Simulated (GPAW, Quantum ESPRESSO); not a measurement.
# Na2S (Fm-3m): the S K absorption edge, part 3 of 4

Aim: the S K edge of Na2S (Fm-3m) by two routes, a Lanczos recursion (XSpectra) and a sum over empty bands (GPAW), to see which features are robust.

Quantum ESPRESSO 7.5 and GPAW 26.7.0; core-hole supercells, plane-wave PAW PBE.

So far. Step 8 (Spectrum with FCH, S atom 1 (Quantum ESPRESSO)): The hole costs E(hole) − E(ground) = 2478.59 eV, and the lowest empty level of the hole cell lies at 4.25 eV, which puts the zero at 2482.83 eV. One term is added: -16.94 eV, since the hole is spin-paired here and a spin-polarised one costs that much less in the free atom (computed apart). The photon energy is then 2465.89 eV. The functional and the charged cell's background leave an error of a few eV in such absolute values.

The database entry behind the starting cell differs from later determinations by our own check (about 0.15 % long), so it need not match the best structure at ambient conditions.

## (9) Another broadening

Level of this step: X-ray absorption near-edge structure, plane-wave PAW PBE, one-electron final states by a Lanczos continued fraction (Quantum ESPRESSO).

The final state's lifetime shortens with energy, so measured features broaden above the edge; the saved Lanczos coefficients are redrawn with a width that grows.

File xspectra_plot.in:

```
&input_xspectra
   calculation='xanes_dipole', edge='K'
   prefix='x', outdir='tmp', xiabs=1, xe0=3.1778
   xonly_plot=.true., x_save_file='xanes.sav'
   xniter=3000, xcheck_conv=20, xerror=0.005
   xcoordcrys=.false., xepsilon(1)=1, xepsilon(2)=0, xepsilon(3)=0
/
&plot
   xnepoint=413, xemin=-10, xemax=45, terminator=.true., cut_occ_states=.true.
   gamma_mode='variable', gamma_energy(1)=4, gamma_energy(2)=25, gamma_value(1)=0.3, gamma_value(2)=2.5
/
&pseudos
   filecore='../S.wfc'
/
&cut_occ
   cut_desmooth=0.1, cut_stepl=0.05, cut_stepu=0.05, cut_ierror=1e-5
/
4 4 4 0 0 0
```

Launch:

```
$ OMP_NUM_THREADS=1 xspectra.x -in xspectra_plot.in > xspectra_plot.out
```

Numbers of over 12 decimals in the logs are rounded to 6 here.

What it wrote:

```text
     [... banner and references ...]
Reading input_file
     -------------------------------------------------------------------------

     calculation: xanes_dipole

     xonly_plot: TRUE
        => only the spectrum plot

     main plot parameters:
        cut_occ_states: TRUE
        gamma_mode:  variable
        -> first, constant up to point ( 4.00, 0.30) [eV]
        -> then, linear up to point (25.00, 2.50) [eV]
        -> finally, constant up to xemax
        xemin [eV]: -10.00
        xemax [eV]:  45.00
        xnepoint:  413
[...]
xemin [eV]: -10.00
        xemax [eV]:  45.00
        xnepoint:  413
        energy-dependent broadening parameter:
         -> first, constant up to point ( 4.00, 0.30) [eV]
         -> then, linear up to point (25.00, 2.50) [eV]
         -> finally, constant up to xemax
        Core level energy [eV]:  -2472.
         (from electron binding energy of neutral atoms in X-ray data booklet)

     Cross-section successfully written in xanes.dat

     -------------------------------------------------------------------------
                                END JOB XSpectra
     -------------------------------------------------------------------------
[key lines of the parts left out:]
Fermi level [eV]:   2.1094
```

Wall time 1.6 s (1 MPI rank of Arm Neoverse V2, shared host); peak memory 0.05 GiB.

With a Lorentzian half width 0.3 eV up to 4 eV, rising linearly to 2.5 eV at 25 eV (counted from xe0, 1.1 eV below the zero used here), the maxima are 4.6 eV (1.80), 10.4 eV (1.38) and 14.7 eV (1.13).

## (10) Supercell with XCH, S atom 1 (Quantum ESPRESSO)

The holes are 6.5 Å apart. The excited electron is kept in the cell, where it fills the lowest empty states and screens the hole.

Changed against the first core-hole run: core hole to XCH.

File scf.in:

```
&control
   calculation='scf', prefix='x', pseudo_dir='../pp', outdir='tmp', tprnfor=.true.
/
&system
   ibrav=0, nat=12, ntyp=3, nbnd=60
   ecutwfc=62, ecutrho=360
   occupations='smearing', smearing='gaussian', degauss=0.003
/
&electrons
   conv_thr=1.2e-07, electron_maxstep=120
   mixing_beta=0.5
/
ATOMIC_SPECIES
S0 1.0 S.pbe-nl-kjpaw-1sch.UPF
S 1.0 S.pbe-nl-kjpaw.UPF
Na 1.0 Na.pbe-spnl-kjpaw.UPF
CELL_PARAMETERS angstrom
  0.00000000 0.00000000 6.54700000
  6.54700000 0.00000000 0.00000000
  0.00000000 6.54700000 0.00000000
ATOMIC_POSITIONS crystal
S0   0.00000000 0.00000000 0.00000000
S    0.00000000 0.50000000 0.50000000
S    0.50000000 0.50000000 0.00000000
S    0.50000000 0.00000000 0.50000000
Na   0.75000000 0.75000000 0.75000000
Na   0.75000000 0.25000000 0.25000000
Na   0.25000000 0.25000000 0.75000000
Na   0.25000000 0.75000000 0.25000000
Na   0.25000000 0.25000000 0.25000000
Na   0.25000000 0.75000000 0.75000000
Na   0.75000000 0.75000000 0.25000000
Na   0.75000000 0.25000000 0.75000000
K_POINTS automatic
3 3 3 0 0 0
```

Launch:

```
$ OMP_NUM_THREADS=1 mpirun --oversubscribe --bind-to none -np 4 pw.x -nk 4 -in scf.in > scf.out
```

What it wrote:

```text
     [... banner and references ...]
[banner, memory and clock lines left out]
using ibrav=0 with symmetry is DISCOURAGED, use correct ibrav instead

     G-vector sticks info

     bravais-lattice index     =            0
     lattice parameter (alat)  =      12.3720  a.u.
     unit-cell volume          =    1893.7543 (a.u.)^3
     number of atoms/cell      =           12
     number of atomic types    =            3
     number of electrons       =        97.00
     number of Kohn-Sham states=           60
     kinetic-energy cutoff     =      62.0000  Ry
     charge density cutoff     =     360.0000  Ry
     scf convergence threshold =      1.2E-07
     mixing beta               =       0.5000
     number of iterations used =            8  plain     mixing
     Exchange-correlation= SLA  PW   PBX  PBC
                           (   1   4   3   4   0   0   0)

     celldm(1)=  12.372037  celldm(2)=   0.000000  celldm(3)=   0.000000
     celldm(4)=   0.000000  celldm(5)=   0.000000  celldm(6)=   0.000000

     crystal axes: (cart. coord. in units of alat)
               a(1) = (   0.000000   0.000000   1.000000 )
               a(2) = (   1.000000   0.000000   0.000000 )
               a(3) = (   0.000000   1.000000   0.000000 )

     reciprocal axes: (cart. coord. in units 2 pi/alat)
               b(1) = (  0.000000  0.000000  1.000000 )
               b(2) = (  1.000000  0.000000  0.000000 )
               b(3) = (  0.000000  1.000000  0.000000 )

     ../pp/S.pbe-nl-kjpaw-1sch.UPF
     Pseudo is Projector augmented-wave + core cor, Zval =  7.0
     Shape of augmentation charge: PSQ
     Using radial grid of 1151 points,  4 beta functions with:
[...]
End of self-consistent calculation

          k = 0.0000 0.0000 0.0000 ( 15515 PWs)   bands (ev):

   -48.4823 -48.4783 -48.4783 -48.4783 -48.4745 -48.4745 -48.4745 -48.4705
   -20.4810 -20.4534 -20.4534 -20.4534 -20.4301 -20.4301 -20.4294 -20.4294
   -20.4294 -20.4157 -20.4157 -20.4157 -20.3850 -20.3666 -20.3666 -20.3666
   -20.3615 -20.3615 -20.3615 -20.3445 -20.3445 -20.3445 -20.3381 -20.3381
   -12.2166  -8.0210  -7.7818  -7.7818  -1.7294  -1.7294  -1.7294   0.8591
     0.8591   0.8591   1.5558   1.5558   1.5558   1.9004   1.9004   1.9004
     3.9431   5.4254   5.4254   5.7306   7.7688   7.7688   7.7688   9.5024
     9.5024   9.5024   9.5275   9.5275

     [... bands of 3 further k-points ...]

     the Fermi energy is     5.4554 ev

!    total energy              =   -1139.46084922 Ry
     total all-electron energy =     -5610.906616 Ry
     estimated scf accuracy    <       0.00000004 Ry
     smearing contrib. (-TS)   =      -0.00080148 Ry
     internal energy E=F+TS    =   -1139.46004773 Ry

     The total energy is F=E-TS. E is the sum of the following terms:
     one-electron contribution =    -652.10369133 Ry
     hartree contribution      =     362.36334991 Ry
     xc contribution           =    -139.79006853 Ry
     ewald contribution        =    -413.59039851 Ry
     one-center paw contrib.   =    -296.33923927 Ry

     convergence has been achieved in   8 iterations

     Forces acting on atoms (cartesian axes, Ry/au):

     atom    1 type  1   force =     0.00000000    0.00000000    0.00000000
     atom    2 type  2   force =     0.00000000    0.00000000    0.00000000
     atom    3 type  2   force =     0.00000000    0.00000000    0.00000000
[...]
atom   11 type  3   force =    -0.00661336    0.00661336   -0.00661336
     atom   12 type  3   force =     0.00661336   -0.00661336   -0.00661336

     Total force =     0.032399     Total SCF correction =     0.000196

     XML data file, charge density, pseudopotentials, collected wavefunctions
```

It took 16 s on 4 MPI ranks; peak memory 0.26 GiB; 62 s of CPU time.

Energy with the hole: -76340.274 eV, cores included.

## (11) Excitation energy, S atom 1 (Quantum ESPRESSO)

With the excited electron kept in the cell the system stays neutral, and the energy difference is an excitation energy by itself. In a small cell that electron takes up a good share of the lowest empty band, or all of one, which shifts the value from the true onset.

The total-energy difference is 2483.77 eV. With the free-atom term of -16.94 eV for this edge, the photon energy is 2466.83 eV.

## (12) The field without a hole (GPAW)

The second program starts from its own ground state, on the same cell and functional.

File scf.py:

```python
import numpy as np
from ase import Atoms
from ase.parallel import parprint, paropen
from gpaw import GPAW, PW, FermiDirac, Mixer, MixerDif, setup_paths
from gpaw.test import gen
setup_paths.insert(0, '.')
gen('S', name='nch1s', xcname='PBE', corehole=(1, 0, 0), write_xml=True)
from gpaw.mpi import world
world.barrier()

atoms = Atoms('SNa2',
    cell=[[0, 3.2735, 3.2735],
     [3.2735, 0, 3.2735],
     [3.2735, 3.2735, 0]],
    scaled_positions=[[0, 0, 0],
     [0.75, 0.75, 0.75],
     [0.25, 0.25, 0.25]],
    pbc=True)
atoms.calc = calc = GPAW(legacy_gpaw=True, mode=PW(500), xc='PBE', setups={0: 'nch1s'},
    kpts={'size': (7, 7, 7), 'gamma': True}, occupations=FermiDirac(0.05),
    charge=0, mixer=Mixer(0.1, 5, 50), maxiter=150,
    convergence={'density': 0.0001}, txt='scf.txt')
energy = atoms.get_potential_energy() + calc.get_reference_energy()
ef = calc.get_fermi_level()
out = dict(energy=energy, fermi=ef, forces=atoms.get_forces().tolist())
parprint(f'all-electron energy {energy:.4f} eV, Fermi level {ef:.4f} eV')
ev = np.array([[calc.get_eigenvalues(k, s) for k in range(len(calc.get_ibz_k_points()))] for s in range(calc.get_number_of_spins())])
out['homo'], out['lumo'], out['counts'] = ev[ev < ef].max(), ev[ev > ef].min(), sorted(set((ev < ef).sum((0, 2)).tolist()))
out['filled'] = (ev[:, 0] < ef).sum(1).tolist()
import json
with paropen('out.json', 'w') as f:
    json.dump(out, f)
```

Launch:

```
$ OMP_NUM_THREADS=1 mpirun -n 4 gpaw python scf.py
```

What it wrote:

```text
Input parameters:
  convergence: {density: 0.0001}
  kpts: {gamma: True,
         size: (7, 7, 7)}
  maxiter: 150
  mixer: {backend: pulay,
          beta: 0.1,
          method: separate,
          nmaxold: 5,
          weight: 50}
  mode: {ecut: 500.0,
         name: pw}
  occupations: {fixmagmom: False,
                name: fermi-dirac,
                width: 0.05}
  setups: {0: nch1s}
  xc: PBE

Initialize ...

[...]
--------------------------------
3s(2) :    -0.634076     1.192540
*s    :     0.365924
3p(4) :    -0.257545     0.999977
*p    :     0.742455
*d    :     0.000000
--------------------------------

Diagonalizing with gridspacing h=0.050

state   all-electron     PAW
-------------------------------
3s:      -0.634076    -0.634693
3p:      -0.257545    -0.257957
*d:                    0.042231
*f:                    0.074234
-------------------------------
all-electron energy -19704.8325 eV, Fermi level 1.3405 eV
[key lines of the parts left out:]
Converged after 11 iterations.
Dipole moment: (-0.000000, -0.000000, -0.000000) |e|*Ang
Free energy:     -9.991256
Fermi level: 1.34054
```

The mesh shows a gap of 2.49 eV, so the hole is first treated in a charged cell, without the excited electron.

## (13) Spectrum without a core hole, S atom 1 (GPAW)

This cheap baseline ignores the attraction of the hole: it shows the absorber's empty states as they are in the ground state. The data set with a hole of occupation 0 only carries the core orbital.

File xas.py:

```python
import numpy as np
from ase import Atoms
from ase.parallel import parprint, paropen
from gpaw import GPAW, PW, FermiDirac, Mixer, MixerDif, setup_paths
from gpaw.test import gen
setup_paths.insert(0, '.')
gen('S', name='nch1s', xcname='PBE', corehole=(1, 0, 0), write_xml=True)
from gpaw.mpi import world
world.barrier()

atoms = Atoms('SNa2',
    cell=[[0, 3.2735, 3.2735],
     [3.2735, 0, 3.2735],
     [3.2735, 3.2735, 0]],
    scaled_positions=[[0, 0, 0],
     [0.75, 0.75, 0.75],
     [0.25, 0.25, 0.25]],
    pbc=True)
atoms.calc = calc = GPAW(legacy_gpaw=True, mode=PW(500), xc='PBE', setups={0: 'nch1s'},
    kpts={'size': (7, 7, 7), 'gamma': True}, occupations=FermiDirac(0.02),
    charge=0, mixer=Mixer(0.1, 5, 50), maxiter=150,
    convergence={'density': 0.0001}, txt='scf.txt')
energy = atoms.get_potential_energy() + calc.get_reference_energy()
ef = calc.get_fermi_level()
out = dict(energy=energy, fermi=ef, forces=atoms.get_forces().tolist())
parprint(f'all-electron energy {energy:.4f} eV, Fermi level {ef:.4f} eV')
ev = np.array([[calc.get_eigenvalues(k, s) for k in range(len(calc.get_ibz_k_points()))] for s in range(calc.get_number_of_spins())])
out['homo'], out['lumo'], out['counts'] = ev[ev < ef].max(), ev[ev > ef].min(), sorted(set((ev < ef).sum((0, 2)).tolist()))
out['filled'] = (ev[:, 0] < ef).sum(1).tolist()

from ase.units import Ha
from gpaw.xas import dipole_matrix_elements
nb = int(calc.get_number_of_electrons() / 2) + 45
top, nb = nb, nb + 8 + nb // 12
nscf = calc.fixed_density(kpts={'size': (6, 6, 6), 'gamma': True}, nbands=nb,
    convergence={'bands': top, 'eigenstates': 1e-5}, maxiter=60, txt='nscf.txt')
cell = atoms.cell.array
ops = [cell.T @ U.T @ np.linalg.inv(cell.T) for U in nscf.wfs.kd.symmetry.op_scc]
filled = [10]  # bands filled in the ground state, by spin
E = np.arange(-25, 34, 0.1)
fwhm = np.interp(E, [4, 25], [0.9, 3.5])
Y, X, zero, highest = 0, 0, 1e9, 1e9
for spin in range(nscf.get_number_of_spins()):
    wfs = nscf.wfs
    A = dipole_matrix_elements(wfs.setups[0])
    eps = np.zeros((wfs.kd.nibzkpts, nb))
    d = np.zeros((3, A.shape[1], wfs.kd.nibzkpts, nb), complex)
    for kpt in wfs.kpt_u:
        if kpt.s == spin and 0 in kpt.P_ani:
            eps[kpt.k] = kpt.eps_n * Ha
            d[:, :, kpt.k] = (kpt.weight * wfs.nspins / 2) ** 0.5 * np.inner(A, kpt.P_ani[0])
    world.sum(eps)
    world.sum(d)
    T = np.einsum('amkn,bmkn->abkn', d, d.conj()).real
    T = sum(np.einsum('ai,ijkn,bj->abkn', R, T, R) for R in ops) / len(ops)
    empty = np.ones_like(eps, bool) & (np.arange(nb) >= filled[spin])
    zero, highest = min(zero, eps[empty].min()), min(highest, eps[:, top - 1].min())
    lines = [(eps, T, empty)] if spin == 0 else lines + [(eps, T, empty)]
for eps, T, empty in lines:
    f = np.einsum('aakn->akn', T).reshape(3, -1)
    x = eps.ravel() - zero
    w = np.interp(x, E, fwhm) / 2.35482
    g = np.exp(-0.5 * ((E[:, None] - x) / w) ** 2) / (w * (2 * np.pi) ** 0.5)
    Y = Y + (f * empty.ravel()) @ g.T
    X = X + (f * ~empty.ravel()) @ g.T
out.update(E=E.round(2).tolist(), xas=Y.tolist(), xes=X.tolist(), zero=zero, valid=highest - zero, nk=len(eps), nb=nb)
for i in range(0, len(E), 10):
    parprint(f'{E[i]:7.2f}', *(f'{v:10.3e}' for v in Y[:, i]))
import json
with paropen('out.json', 'w') as f:
    json.dump(out, f)
```

Launch:

```
$ OMP_NUM_THREADS=1 mpirun -n 4 gpaw python xas.py
```

What it wrote:

```text
Input parameters:
  convergence: {density: 0.0001}
  kpts: {gamma: True,
         size: (7, 7, 7)}
  maxiter: 150
  mixer: {backend: pulay,
          beta: 0.1,
          method: separate,
          nmaxold: 5,
          weight: 50}
  mode: {ecut: 500.0,
         name: pw}
  occupations: {fixmagmom: False,
                name: fermi-dirac,
                width: 0.02}
  setups: {0: nch1s}
  xc: PBE

Initialize ...

[...]
*p    :     0.742455
*d    :     0.000000
--------------------------------

Diagonalizing with gridspacing h=0.050

state   all-electron     PAW
-------------------------------
3s:      -0.634076    -0.634693
3p:      -0.257545    -0.257957
*d:                    0.042231
*f:                    0.074234
-------------------------------
all-electron energy -19704.8325 eV, Fermi level 0.6905 eV
[...]
32.00  2.619e-06  2.619e-06  2.619e-06
  33.00  2.586e-06  2.586e-06  2.586e-06
[key lines of the parts left out:]
Converged after 11 iterations.
Dipole moment: (-0.000000, -0.000000, -0.000000) |e|*Ang
Free energy:     -9.991256
Fermi level: 0.69055
```

The S K spectrum, S atom 1, no core hole (energy from the lowest empty level; intensity scaled to a mean of 1 over the first 20 eV):

| E (eV) | intensity |
| --- | --- |
| -2.0 | 0.00 |
| -1.0 | 0.00 |
| 0.0 | 0.01 |
| 1.0 | 0.18 |
| 2.0 | 0.85 |
| 3.0 | 0.66 |
| 4.0 | 1.25 |
| 5.0 | 2.08 |
| 6.0 | 0.98 |
| 7.0 | 0.78 |
| 8.0 | 0.54 |
| 9.0 | 0.70 |
| 10.0 | 0.98 |
| 11.0 | 1.49 |
| 12.0 | 1.54 |
| 13.0 | 0.87 |
| 14.0 | 1.02 |
| 15.0 | 1.28 |
| 16.0 | 1.08 |
| 17.0 | 0.98 |
| 18.0 | 1.07 |
| 19.0 | 1.09 |
| 20.0 | 0.99 |
| 21.0 | 0.89 |
| 22.0 | 0.78 |
| 23.0 | 0.62 |
| 24.0 | 0.47 |
| 25.0 | 0.39 |
| 26.0 | 0.41 |
| 27.0 | 0.51 |
| 28.0 | 0.65 |
| 29.0 | 0.79 |
| 30.0 | 0.88 |
| 31.0 | 0.89 |

Main maxima below 24 eV (height): 2.4 eV (0.97), 5.0 eV (2.08), 11.6 eV (1.68), 14.9 eV (1.28) and 18.6 eV (1.10). 

The same matrix elements for filled bands give the S K emission of S atom 1 (ground-state approximation; energy from the lowest empty level, largest value 1):

| E (eV) | emission |
| --- | --- |
| -24.00 | 0.00 |
| -23.25 | 0.00 |
| -22.50 | 0.00 |
| -21.75 | 0.00 |
| -21.00 | 0.00 |
| -20.25 | 0.00 |
| -19.50 | 0.00 |
| -18.75 | 0.00 |
| -18.00 | 0.00 |
| -17.25 | 0.00 |
| -16.50 | 0.00 |
| -15.75 | 0.00 |
| -15.00 | 0.00 |
| -14.25 | 0.00 |
| -13.50 | 0.00 |
| -12.75 | 0.00 |
| -12.00 | 0.00 |
| -11.25 | 0.00 |
| -10.50 | 0.00 |
| -9.75 | 0.00 |
| -9.00 | 0.00 |
| -8.25 | 0.00 |
| -7.50 | 0.00 |
| -6.75 | 0.00 |
| -6.00 | 0.00 |
| -5.25 | 0.00 |
| -4.50 | 0.08 |
| -3.75 | 0.50 |
| -3.00 | 0.97 |
| -2.25 | 0.41 |
| -1.50 | 0.01 |
| -0.75 | 0.00 |
| 0.00 | 0.00 |
| 0.75 | 0.00 |
| 1.50 | 0.00 |
| 2.25 | 0.00 |
| 3.00 | 0.00 |

Emission maxima: -2.8 eV (1.00).

## (14) Reference energy of the supercell (GPAW)

Total energies of two programs can't be mixed, so the cell and mesh of GPAW's hole run get a reference energy of their own.

Changes to scf.py since step 12:

```diff
@@ -10,12 +10,21 @@
 
-atoms = Atoms('SNa2',
-    cell=[[0, 3.2735, 3.2735],
-     [3.2735, 0, 3.2735],
-     [3.2735, 3.2735, 0]],
+atoms = Atoms('S4Na8',
+    cell=[[0, 0, 6.547],
+     [6.547, 0, 0],
+     [0, 6.547, 0]],
     scaled_positions=[[0, 0, 0],
+     [0, 0.5, 0.5],
+     [0.5, 0.5, 0],
+     [0.5, 0, 0.5],
      [0.75, 0.75, 0.75],
-     [0.25, 0.25, 0.25]],
+     [0.75, 0.25, 0.25],
+     [0.25, 0.25, 0.75],
+     [0.25, 0.75, 0.25],
+     [0.25, 0.25, 0.25],
+     [0.25, 0.75, 0.75],
+     [0.75, 0.75, 0.25],
+     [0.75, 0.25, 0.75]],
     pbc=True)
 atoms.calc = calc = GPAW(legacy_gpaw=True, mode=PW(500), xc='PBE', setups={0: 'nch1s'},
-    kpts={'size': (7, 7, 7), 'gamma': True}, occupations=FermiDirac(0.05),
+    kpts={'size': (3, 3, 3), 'gamma': True}, occupations=FermiDirac(0.02),
     charge=0, mixer=Mixer(0.1, 5, 50), maxiter=150,
```

Launch:

```
$ OMP_NUM_THREADS=1 mpirun -n 4 gpaw python scf.py
```

What it wrote:

```text
Input parameters:
  convergence: {density: 0.0001}
  kpts: {gamma: True,
         size: (3, 3, 3)}
  maxiter: 150
  mixer: {backend: pulay,
          beta: 0.1,
          method: separate,
          nmaxold: 5,
          weight: 50}
  mode: {ecut: 500.0,
         name: pw}
  occupations: {fixmagmom: False,
                name: fermi-dirac,
                width: 0.02}
  setups: {0: nch1s}
  xc: PBE

Initialize ...

[...]
--------------------------------
3s(2) :    -0.634076     1.192540
*s    :     0.365924
3p(4) :    -0.257545     0.999977
*p    :     0.742455
*d    :     0.000000
--------------------------------

Diagonalizing with gridspacing h=0.050

state   all-electron     PAW
-------------------------------
3s:      -0.634076    -0.634693
3p:      -0.257545    -0.257957
*d:                    0.042231
*f:                    0.074234
-------------------------------
all-electron energy -78819.3292 eV, Fermi level 0.7105 eV
[key lines of the parts left out:]
Converged after 12 iterations.
Dipole moment: (-0.000000, 0.000000, -0.000000) |e|*Ang
Free energy:    -39.965340
Fermi level: 0.71054
```

Reference energy: -78819.329 eV with the cores included.

(Continued in part 4 of 4.)

[Banner, clock and machine lines of the logs are left out without a mark of their own.]

[Logs are printed without paths, hosts, clocks, repeated set-up lines and the standing remarks that a program may print on its own settings, such as how far it seeks lower states.]

[Hosts, paths, dates, database ids (printed as entryN), source tags and the programs' standing remarks are cut or masked in the printed files.]

[Lists of maxima count a maximum above −3 eV only where it reaches 4 % of the highest in the window and stands out from its surroundings by 2 % of it (1.5 % where it reaches 55 %); shoulders and weaker maxima are passed over, and of the rest the first, up to two pre-edge ones and the few strongest are named.]
